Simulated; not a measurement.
# Bands by layer and vacuum level of the (111) face of CsCl-type NbRu (slab Nb6Ru5), part 3 of 3

How far below the vacuum do the levels of the (111) face of CsCl-type NbRu (slab Nb6Ru5) lie, and where along the normal do they sit?

DFT, PBEsol, plane-wave PAW, default files, scalar-relativistic (the session's first sound run).

So far, work function, upper face (eV): step 2 (relaxation) 3.17; step 3 (layer-resolved bands, DOS and potential) 3.17.

## Step 4: With spin–orbit coupling

This step: DFT, PBEsol, plane-wave PAW, default files, with spin-orbit coupling.

Spin–orbit coupling splits and shifts levels of heavy atoms, so the bands are solved again with spinors.

input.yaml reads:

```yaml
crystal:
  lattice:
    - [4.5028559826, 0.0, 0.0]
    - [2.2514279913, 3.8995876705, 0.0]
    - [0.0, 0.0, 25.1914162855]
  atoms:
    - { symbol: Nb, position: [0.0, 0.0, 0.6693871414] }
    - { symbol: Ru, position: [0.3333333333, 0.3333333333, 0.6371738302] }
    - { symbol: Nb, position: [0.6666666667, 0.6666666667, 0.6162004178] }
    - { symbol: Ru, position: [0.0, 0.0, 0.572972604] }
    - { symbol: Nb, position: [0.3333333333, 0.3333333333, 0.536486302] }
    - { symbol: Ru, position: [0.6666666667, 0.6666666667, 0.5] }
    - { symbol: Nb, position: [0.0, 0.0, 0.463513698] }
    - { symbol: Ru, position: [0.3333333333, 0.3333333333, 0.427027396] }
    - { symbol: Nb, position: [0.6666666667, 0.6666666667, 0.3837995822] }
    - { symbol: Ru, position: [0.0, 0.0, 0.3628261698] }
    - { symbol: Nb, position: [0.3333333333, 0.3333333333, 0.3306128586] }
kpoints:
  mp_grid: { grid: [12, 12, 1] }
  band_path:
    path:
      - [0.6666666666667, 0.3333333333333, 0.0]
      - [0.0, 0.0, 0.0]
      - [0.5, 0.0, 0.0]
      - [0.6666666666667, 0.3333333333333, 0.0]
    npoints: 20
scf:
  occupations: { method: fermi_dirac, width: 0.05 }
  n_extra_bands: 24
hamiltonian:
  xc: pbesol
  pseudopotentials: { kind: paw_fr }
output:
  forces: true
  write_potential: true
  volumetric_format: []
  fatbands: true
magnetization:
  noncollinear: true
  spin_orbit: true
```

Launch:

```
dft run input.yaml --threads 4 --pin off --max-ram 14336MiB --backend cpu --events-out ev --progress --plain --runs-dir out
```

Numbers of over 12 decimals in the logs are rounded to 6 here.

What it wrote:

```text
[...]
non-collinear run that drives no moment, with spin-orbit: no starting moment large enough to seed its density (crystal.atoms[].spin), no starting occupations that ask for one, no magnetisation constraint and no magnetic field, so the semilocal B_xc is pinned to zero
Crystal: 11 atoms, lattice volume = 442.343 Å³
Basis set: ecut = 420 eV, 8671 PW (Γ), exchange–correlation on 64×64×360 points (8 copies of the dense FFT grid, shifted against one another)
Bands: 182, of which v1, the nominal top of the filled ones, is band 158 counted from 1 (157 counted from 0)
Symmetry: 12 space group operations + 12 with time reversal
[...]
k-points: 19 of 144
Projection manifold: j_resolved (fully-relativistic pseudo-atomic orbitals)
[...]
SCF iter   1: F=—  HF=-56075.187262 eV  |F-HF|=—  |Δ(HF+E_count)|=         —  Δρ=6.48e-2  dr2=4.09e1  dr2_m=0.00e0 (ungated)  ethr=3.10e-3  |M|=0.00e0 ∫|m|=0.00e0 μB  |m|>n=0.0e0 m-floor=0.0e0 τ_xc=0.0e0  β_m=1.00  ⟨swp⟩=9.9  Hψ=10396  notcnv=0
[...]
spin=Noncollinear: LDOS preconditioning applied to the charge; magnetization (m_x, m_y, m_z) channels mix plain (no charge-response kernel on spin).
SCF iter   2: F=—  HF=-56087.219024 eV  |F-HF|=—  |Δ(HF+E_count)|=    1.20e1  Δρ=8.98e-2  dr2=4.95e2  dr2_m=0.00e0 (ungated)  ethr=3.10e-3  |M|=0.00e0 ∫|m|=0.00e0 μB  |m|>n=0.0e0 m-floor=0.0e0 τ_xc=0.0e0  β_m=0.44  ⟨swp⟩=15.9  Hψ=12557  notcnv=2  defer=10  recentre
[...]
SCF iter  12: F=-56065.478021 eV  HF=-56065.478021 eV  |F-HF|=4.67e-9  |Δ(HF+E_count)|=   1.17e-6  Δρ=2.61e-6  dr2=4.65e-8  dr2_m=0.00e0 (ungated)  ethr=6.33e-11  |M|=0.00e0 ∫|m|=0.00e0 μB  |m|>n=0.0e0 m-floor=0.0e0 τ_xc=0.0e0  ⟨swp⟩=26.1  Hψ=17344  notcnv=0
SCF 1 converged in 12 iterations: F = -56065.478021 eV  dr2 = 4.65e-8
[...]
SCF converged after 12 iterations
Magnetization: |M| = 0.0000 μB,  M = (+0.0000, +0.0000, +0.0000) μB
Absolute magnetization: 0.0000 μB (∫|m|)
  site 0: m = (+0.0000, +0.0000, +0.0000) μB, |m| = 0.0000 μB  (R = 1.00 Å)
  site 1: m = (+0.0000, +0.0000, +0.0000) μB, |m| = 0.0000 μB  (R = 1.05 Å)
  site 2: m = (+0.0000, +0.0000, +0.0000) μB, |m| = 0.0000 μB  (R = 1.09 Å)
  site 3: m = (+0.0000, +0.0000, +0.0000) μB, |m| = 0.0000 μB  (R = 1.00 Å)
  site 4: m = (+0.0000, +0.0000, +0.0000) μB, |m| = 0.0000 μB  (R = 1.05 Å)
  site 5: m = (+0.0000, +0.0000, +0.0000) μB, |m| = 0.0000 μB  (R = 1.14 Å)
  site 6: m = (+0.0000, +0.0000, +0.0000) μB, |m| = 0.0000 μB  (R = 1.05 Å)
  site 7: m = (+0.0000, +0.0000, +0.0000) μB, |m| = 0.0000 μB  (R = 1.00 Å)
  site 8: m = (+0.0000, +0.0000, +0.0000) μB, |m| = 0.0000 μB  (R = 1.09 Å)
  site 9: m = (+0.0000, +0.0000, +0.0000) μB, |m| = 0.0000 μB  (R = 1.05 Å)
  site 10: m = (+0.0000, +0.0000, +0.0000) μB, |m| = 0.0000 μB  (R = 1.00 Å)
Free energy (F): -56065.478021 eV
[...]
Internal energy: -56065.409022 eV  (E = F + TS)
E sigma→0 (E₀):  -56065.443521 eV
Entropy (-TS):   -0.068999 eV (-6.273 meV/atom)
Fermi energy:    6.299835 eV
[...]
--- Forces (eV/Å), atoms counted from 1 ---
  atom   1  Nb    -0.00000000     0.00000000     0.01751850
  atom   2  Ru     0.00000000    -0.00000000     0.00364905
  atom   3  Nb    -0.00000000     0.00000000    -0.00598164
  atom   4  Ru     0.00000000    -0.00000000    -0.92095751
  atom   5  Nb     0.00000000     0.00000000     0.29819574
  atom   6  Ru     0.00000000     0.00000000     0.00000000
  atom   7  Nb     0.00000000    -0.00000000    -0.29819574
  atom   8  Ru     0.00000000     0.00000000     0.92095751
  atom   9  Nb    -0.00000000    -0.00000000     0.00598164
  atom  10  Ru     0.00000000     0.00000000    -0.00364905
  atom  11  Nb     0.00000000    -0.00000000    -0.01751850
  max |Σ_I F_I| component: 2.08e-17 eV/Å
--- Band table (eV; the first three rows and the last of 19) ---
  k-point 0: bands = [... 154 lower, 6.4252, 6.4252, 6.4583, 6.4583, 6.4641, 6.4641, 6.8017, 6.8017, ... 20 higher]
  k-point 1: bands = [... 154 lower, 6.4251, 6.4251, 6.4631, 6.4631, 6.4766, 6.4766, 6.6343, 6.6343, ... 20 higher]
  k-point 2: bands = [... 154 lower, 6.2753, 6.2753, 6.4140, 6.4140, 6.4818, 6.4818, 6.5044, 6.5044, ... 20 higher]
  k-point 18: bands = [... 154 lower, 5.8742, 5.8742, 5.8753, 5.8753, 5.9637, 5.9637, 6.2895, 6.2895, ... 20 higher]
```

Run time: 21 min. Hardware: 4 threads of Arm Neoverse V1, shared host; peak memory 6.7 GiB.

Numbers from this step:

- free energy: -56065.4780 eV
- energy at zero smearing: -56065.4435 eV
- smearing term TS: 0.06900 eV
- Fermi energy: 6.300 eV
- work function, upper face: 3.179 eV
- work function, lower face: 3.179 eV

Electronic bands along the path, in eV, zero at the Fermi level; # counts the bands kept:

```tsv
point	#49	#50	#51	#52	#53	#54	#55	#56
K	-0.43	-0.43	-0.42	-0.42	-0.34	-0.34	-0.01	-0.01
halfway	-0.36	-0.36	-0.27	-0.27	0.11	0.11	0.16	0.16
Γ	0.12	0.12	0.16	0.16	0.16	0.16	0.50	0.50
halfway	-0.44	-0.44	-0.03	-0.03	0.13	0.13	0.17	0.17
M	-0.25	-0.25	-0.12	-0.12	0.19	0.19	0.22	0.22
halfway	-0.43	-0.43	-0.40	-0.40	0.03	0.03	0.10	0.10
K	-0.43	-0.43	-0.42	-0.42	-0.34	-0.34	-0.01	-0.01
```

The two runs compared:

```tsv
quantity	this run	base run	difference
work function, upper face (eV)	3.1792	3.1745	0.00470
work function, lower face (eV)	3.1792	3.1745	0.00470
```

Of the bands kept, 8 cross the Fermi level on this path (spinor bands, one electron each).

## Step 5: Maps in the surface zone

This step: DFT, PBEsol, plane-wave PAW, default files, scalar-relativistic.

Analysers record intensity over the zone at fixed energy, so the same weights are taken on a square grid of wave vectors.

Changes to input.yaml since step 4:

```diff
@@ -19,15 +19,8 @@
   mp_grid: { grid: [12, 12, 1] }
-  band_path:
-    path:
-      - [0.6666666666667, 0.3333333333333, 0.0]
-      - [0.0, 0.0, 0.0]
-      - [0.5, 0.0, 0.0]
-      - [0.6666666666667, 0.3333333333333, 0.0]
-    npoints: 20
 scf:
   occupations: { method: fermi_dirac, width: 0.05 }
-  n_extra_bands: 24
+  n_extra_bands: 12
 hamiltonian:
   xc: pbesol
-  pseudopotentials: { kind: paw_fr }
+  pseudopotentials: { kind: paw }
 output:
@@ -36,5 +29,18 @@
   volumetric_format: []
-  fatbands: true
-magnetization:
-  noncollinear: true
-  spin_orbit: true
+  eigenstates:
+    kpoints:
+      - [0.2840649, 0.0220144, 0.0]
+      - [0.3556584, 0.0578112, 0.0]
+      - [0.4272519, 0.0936079, 0.0]
+      - [0.4988454, 0.1294047, 0.0]
+      - [-0.4295611, 0.1652014, 0.0]
+      - [-0.3579676, 0.2009982, 0.0]
+      # [... 113 more points ...]
+      - [-0.0715935, -0.0357968, 0.0]
+      - [0.0, 0.0, 0.0]
+    e_range: [-3.0, 1.5]
+    unfold:
+      supercell_matrix: [[1, 0, 0], [0, 1, 0], [0, 0, 1]]
+      layers:
+        axis: 3
+        edges: [0.171828, 0.405413, 0.425199, 0.574801, 0.594586, 0.828171]
```

What it wrote:

```text
[...]
Crystal: 11 atoms, lattice volume = 442.343 Å³
Basis set: ecut = 420 eV, 8671 PW (Γ), exchange–correlation on 64×64×360 points (8 copies of the dense FFT grid, shifted against one another)
Bands: 91, of which v1, the nominal top of the filled ones, is band 79 counted from 1 (78 counted from 0)
Symmetry: 12 space group operations
[...]
k-points: 19 of 144
[...]
SCF iter   1: F=—  HF=-56051.949432 eV  |F-HF|=—  |Δ(HF+E_count)|=         —  Δρ=1.04e-2  dr2=6.50e-1  ethr=1.77e-3  ⟨swp⟩=9.6  Hψ=8109  notcnv=0
[...]
SCF iter   9: F=-56051.860777 eV  HF=-56051.860777 eV  |F-HF|=2.23e-9  |Δ(HF+E_count)|=   8.82e-8  Δρ=1.18e-6  dr2=1.61e-8  ethr=6.33e-11  ⟨swp⟩=14.2  Hψ=14301  notcnv=0
SCF 1 converged in 9 iterations: F = -56051.860777 eV  dr2 = 1.61e-8
[...]
SCF converged after 9 iterations
Free energy (F): -56051.860777 eV
[...]
Internal energy: -56051.791970 eV  (E = F + TS)
E sigma→0 (E₀):  -56051.826374 eV
Entropy (-TS):   -0.068807 eV (-6.255 meV/atom)
Fermi energy:    6.301238 eV
[...]
--- Forces (eV/Å), atoms counted from 1 ---
  atom   1  Nb     0.00000000     0.00000000     0.00375611
  atom   2  Ru     0.00000000    -0.00000000    -0.00323582
  atom   3  Nb     0.00000000     0.00000000     0.00213070
  atom   4  Ru     0.00000000    -0.00000000    -0.91650900
  atom   5  Nb    -0.00000000     0.00000000     0.30074302
  atom   6  Ru     0.00000000     0.00000000     0.00000000
  atom   7  Nb     0.00000000    -0.00000000    -0.30074302
  atom   8  Ru    -0.00000000     0.00000000     0.91650900
  atom   9  Nb     0.00000000    -0.00000000    -0.00213070
  atom  10  Ru     0.00000000     0.00000000     0.00323582
  atom  11  Nb     0.00000000    -0.00000000    -0.00375611
  max |Σ_I F_I| component: 1.51e-16 eV/Å
--- Band table (eV; the first three rows and the last of 19) ---
  k-point 0: bands = [... 75 lower, 4.2585, 4.2681, 6.4483, 6.4483, 6.4547, 6.8388, 6.8388, 6.8770, ... 8 higher]
  k-point 1: bands = [... 75 lower, 4.4937, 4.5670, 6.4343, 6.4592, 6.4780, 6.6363, 6.7362, 6.8271, ... 8 higher]
  k-point 2: bands = [... 75 lower, 4.8277, 4.9862, 6.2757, 6.4176, 6.4840, 6.5037, 6.6067, 6.6611, ... 8 higher]
  k-point 18: bands = [... 75 lower, 5.3398, 5.3398, 5.8746, 5.8746, 5.9623, 6.2876, 6.5785, 6.5785, ... 8 higher]
```

The job ended after 98 s (4 threads; peak memory 2.6 GiB).

Numbers from this step:

* free energy: -56051.8608 eV
* energy at zero smearing: -56051.8264 eV
* smearing term TS: 0.06881 eV
* Fermi energy: 6.301 eV
* work function, upper face: 3.175 eV
* work function, lower face: 3.175 eV

A(k, E = +0.00 eV), top over kx and ky. Zero: Fermi level; centre [0, 0, 0]; axes [1, 0, 0], [0, 1, 0].

Values in eV⁻¹, 12 rows by 16 columns, each cell a mean:
```
1.46 1.15 1.29 1.58 1.53 1.41 1.27 1.19 1.19 1.27 1.41 1.53 1.58 1.29 1.15 1.46
1.53 1.23 1.31 1.54 1.61 1.58 1.42 1.24 1.24 1.42 1.58 1.61 1.54 1.31 1.23 1.53
1.40 1.15 1.26 1.52 1.48 1.36 1.23 1.17 1.17 1.23 1.36 1.48 1.52 1.26 1.15 1.40
1.14 1.20 1.24 1.24 1.18 1.22 1.31 1.47 1.47 1.31 1.22 1.18 1.24 1.24 1.20 1.14
1.34 1.42 1.30 1.18 1.23 1.51 1.84 1.57 1.57 1.84 1.51 1.23 1.18 1.30 1.42 1.34
1.55 1.59 1.42 1.21 1.36 1.74 1.41 1.10 1.10 1.41 1.74 1.36 1.21 1.42 1.59 1.55
1.55 1.59 1.42 1.21 1.36 1.74 1.41 1.10 1.10 1.41 1.74 1.36 1.21 1.42 1.59 1.55
1.34 1.42 1.30 1.18 1.23 1.51 1.84 1.57 1.57 1.84 1.51 1.23 1.18 1.30 1.42 1.34
1.14 1.20 1.24 1.24 1.18 1.22 1.31 1.47 1.47 1.31 1.22 1.18 1.24 1.24 1.20 1.14
1.40 1.15 1.26 1.52 1.48 1.36 1.23 1.17 1.17 1.23 1.36 1.48 1.52 1.26 1.15 1.40
1.53 1.23 1.31 1.54 1.61 1.58 1.42 1.24 1.24 1.42 1.58 1.61 1.54 1.31 1.23 1.53
1.46 1.15 1.29 1.58 1.53 1.41 1.27 1.19 1.19 1.27 1.41 1.53 1.58 1.29 1.15 1.46
```
Columns: kx (Å⁻¹) from -0.999 to 0.999; rows upwards: ky (Å⁻¹) from -0.999 to 0.999.

A(k, E = -0.50 eV), top over kx and ky. Zero: Fermi level; centre [0, 0, 0]; axes [1, 0, 0], [0, 1, 0].

Ten even steps from '0' (0.25 eV⁻¹) to '9' (2.11 eV⁻¹):
```
465479768444867974564
268889985323589988862
158689994222499986851
368889986333689988863
464469768545867964464
553235887555788532355
742224763333367422247
853235531000135532358
796456410000014654697
998886200000002688899
999686100000001686999
998886200000002688899
796456410000014654697
853235531000135532358
742224763333367422247
553235887555788532355
464469768545867964464
368889986333689988863
158689994222499986851
268889985323589988862
465479768444867974564
```
Columns: kx (Å⁻¹) from -0.999 to 0.999; rows upwards: ky (Å⁻¹) from -0.999 to 0.999.

Levels are drawn here with a half width of 0.15 eV, so heights of A(k,E) don't compare between steps with other widths.

In the map at +0.00 eV the intensity peaks 0.30 Å⁻¹ from the map's centre (the map runs past the first zone), and 100 % of the points pass 30 % of that peak; the grid step of 0.10 Å⁻¹ is coarse against sharp contours.

## Step 6: Another try

In this try the input is made faulty on purpose, to show what that does.

This step: DFT, PBEsol, plane-wave PAW, default files, scalar-relativistic; changed: ecutwfc = 400, scf.max_iter = 75.

input.yaml, the sections that differ from step 5:

```yaml
scf:
  occupations: { method: fermi_dirac, width: 0.05 }
  n_extra_bands: 12
  max_iter: 75
output:
  forces: true
  write_potential: true
  volumetric_format: []
  dos:
    projected: true
    de: 0.05
    e_range: [-30, 12]
    method: { smearing: { sigma: 0.15, scheme: gaussian } }
ecutwfc: 400
# crystal, kpoints, hamiltonian: as in step 5
```

What it wrote:

```text
Error: YAML parse error: error: line 36 column 1: unknown field `ecutwfc`, expected one of crystal, accuracy, basis, kpoints, hamiltonian, magnetization, projection, total_charge, correlation, batch, efield, external_charges, scf, relax, neb, saddle, md, ramp, phonons, dielectric, real_time, elastic, magnetic_configurations, gw, evaluate, workflow, output, checkpoint, execution
  --> <input>:36:1
   |
34 |     e_range: [-30, 12]
35 |     method: { smearing: { sigma: 0.15, scheme: gaussian } }
36 | ecutwfc: 400
   | ^ unknown field `ecutwfc`, expected one of crystal, accuracy, basis, kpoints, hamiltonian, magnetization, projection, total_charge, correlation, batch, efield, external_charges, scf, relax, neb, saddle, md, ramp, phonons, dielectric, real_time, elastic, magnetic_configurations, gw, evaluate, workflow, output, checkpoint, execution
```

Elapsed: 0.02 s, on 4 threads; peak memory 0.023 GiB.

The run ended with an error.

The program's message: “Error: YAML parse error: error: line 36 column 1: unknown field `ecutwfc`, expected one of crystal, accuracy, basis, kpoints, hamiltonian, magnetization, projection, total_charge, correlation, batch, …”

The change that led to it: ecutwfc = 400.

## Step 7: What came out

```yaml
work_function: 3.17 eV
nb_4d_centre_of_the_filled_part_above_minus_10_ev_from_the_plotted_curve_middle: -3.25 eV
ru_4d_centre_of_the_filled_part_above_minus_10_ev_from_the_plotted_curve_middle: -3.03 eV
nb_4d_centre_of_the_filled_part_above_minus_10_ev_from_the_plotted_curve_layer_1: -2.43 eV
nb_4d_centre_of_the_filled_part_above_minus_10_ev_from_the_plotted_curve_layer_3: -2.78 eV
```

What this shows: The Fermi level of the (111) face of CsCl-type NbRu (slab Nb6Ru5) lies 3.17 eV below the vacuum. Only the strongest levels a point were stored, too few to count surface states. At 21.2 eV the valence spectrum has its highest listed peaks within 8.55 eV at 0.8 eV (Nb 4d), 2.5 eV (Ru 4d), 2.8 eV (Ru 4d), 3.7 eV (Ru 4d) and 4.5 eV (Ru 4d). At 1486.7 eV the valence spectrum has its highest listed peaks within 8.55 eV at 2.8 eV (Ru 4d), 3.7 eV (Ru 4d) and 4.5 eV (Ru 4d). The shell named is the one with most of the intensity, cross sections included, not always the one with most states there. With spin-orbit coupling on, the work function stays within 0.02 eV. Small or evenly spaced maxima in the DOS and spectra can be ripples of the k-mesh or the slab's few quantum-well levels. The slab's own atoms span 8.5 Å, so bulk bands appear as a few quantum-well levels, and states of the two faces can mix.

[Logs are printed without paths, hosts, clocks, repeated set-up lines and the standing remarks that a program may print on its own settings, such as how far it seeks lower states.]

[Hosts, paths, dates, database ids (printed as entryN), source tags and the programs' standing remarks are cut or masked in the printed files.]

[Maps of the electrostatic potential energy from the program leave out the sawtooth potential of an applied field or a dipole correction, so their vacuum need not be flat; work functions include it.]
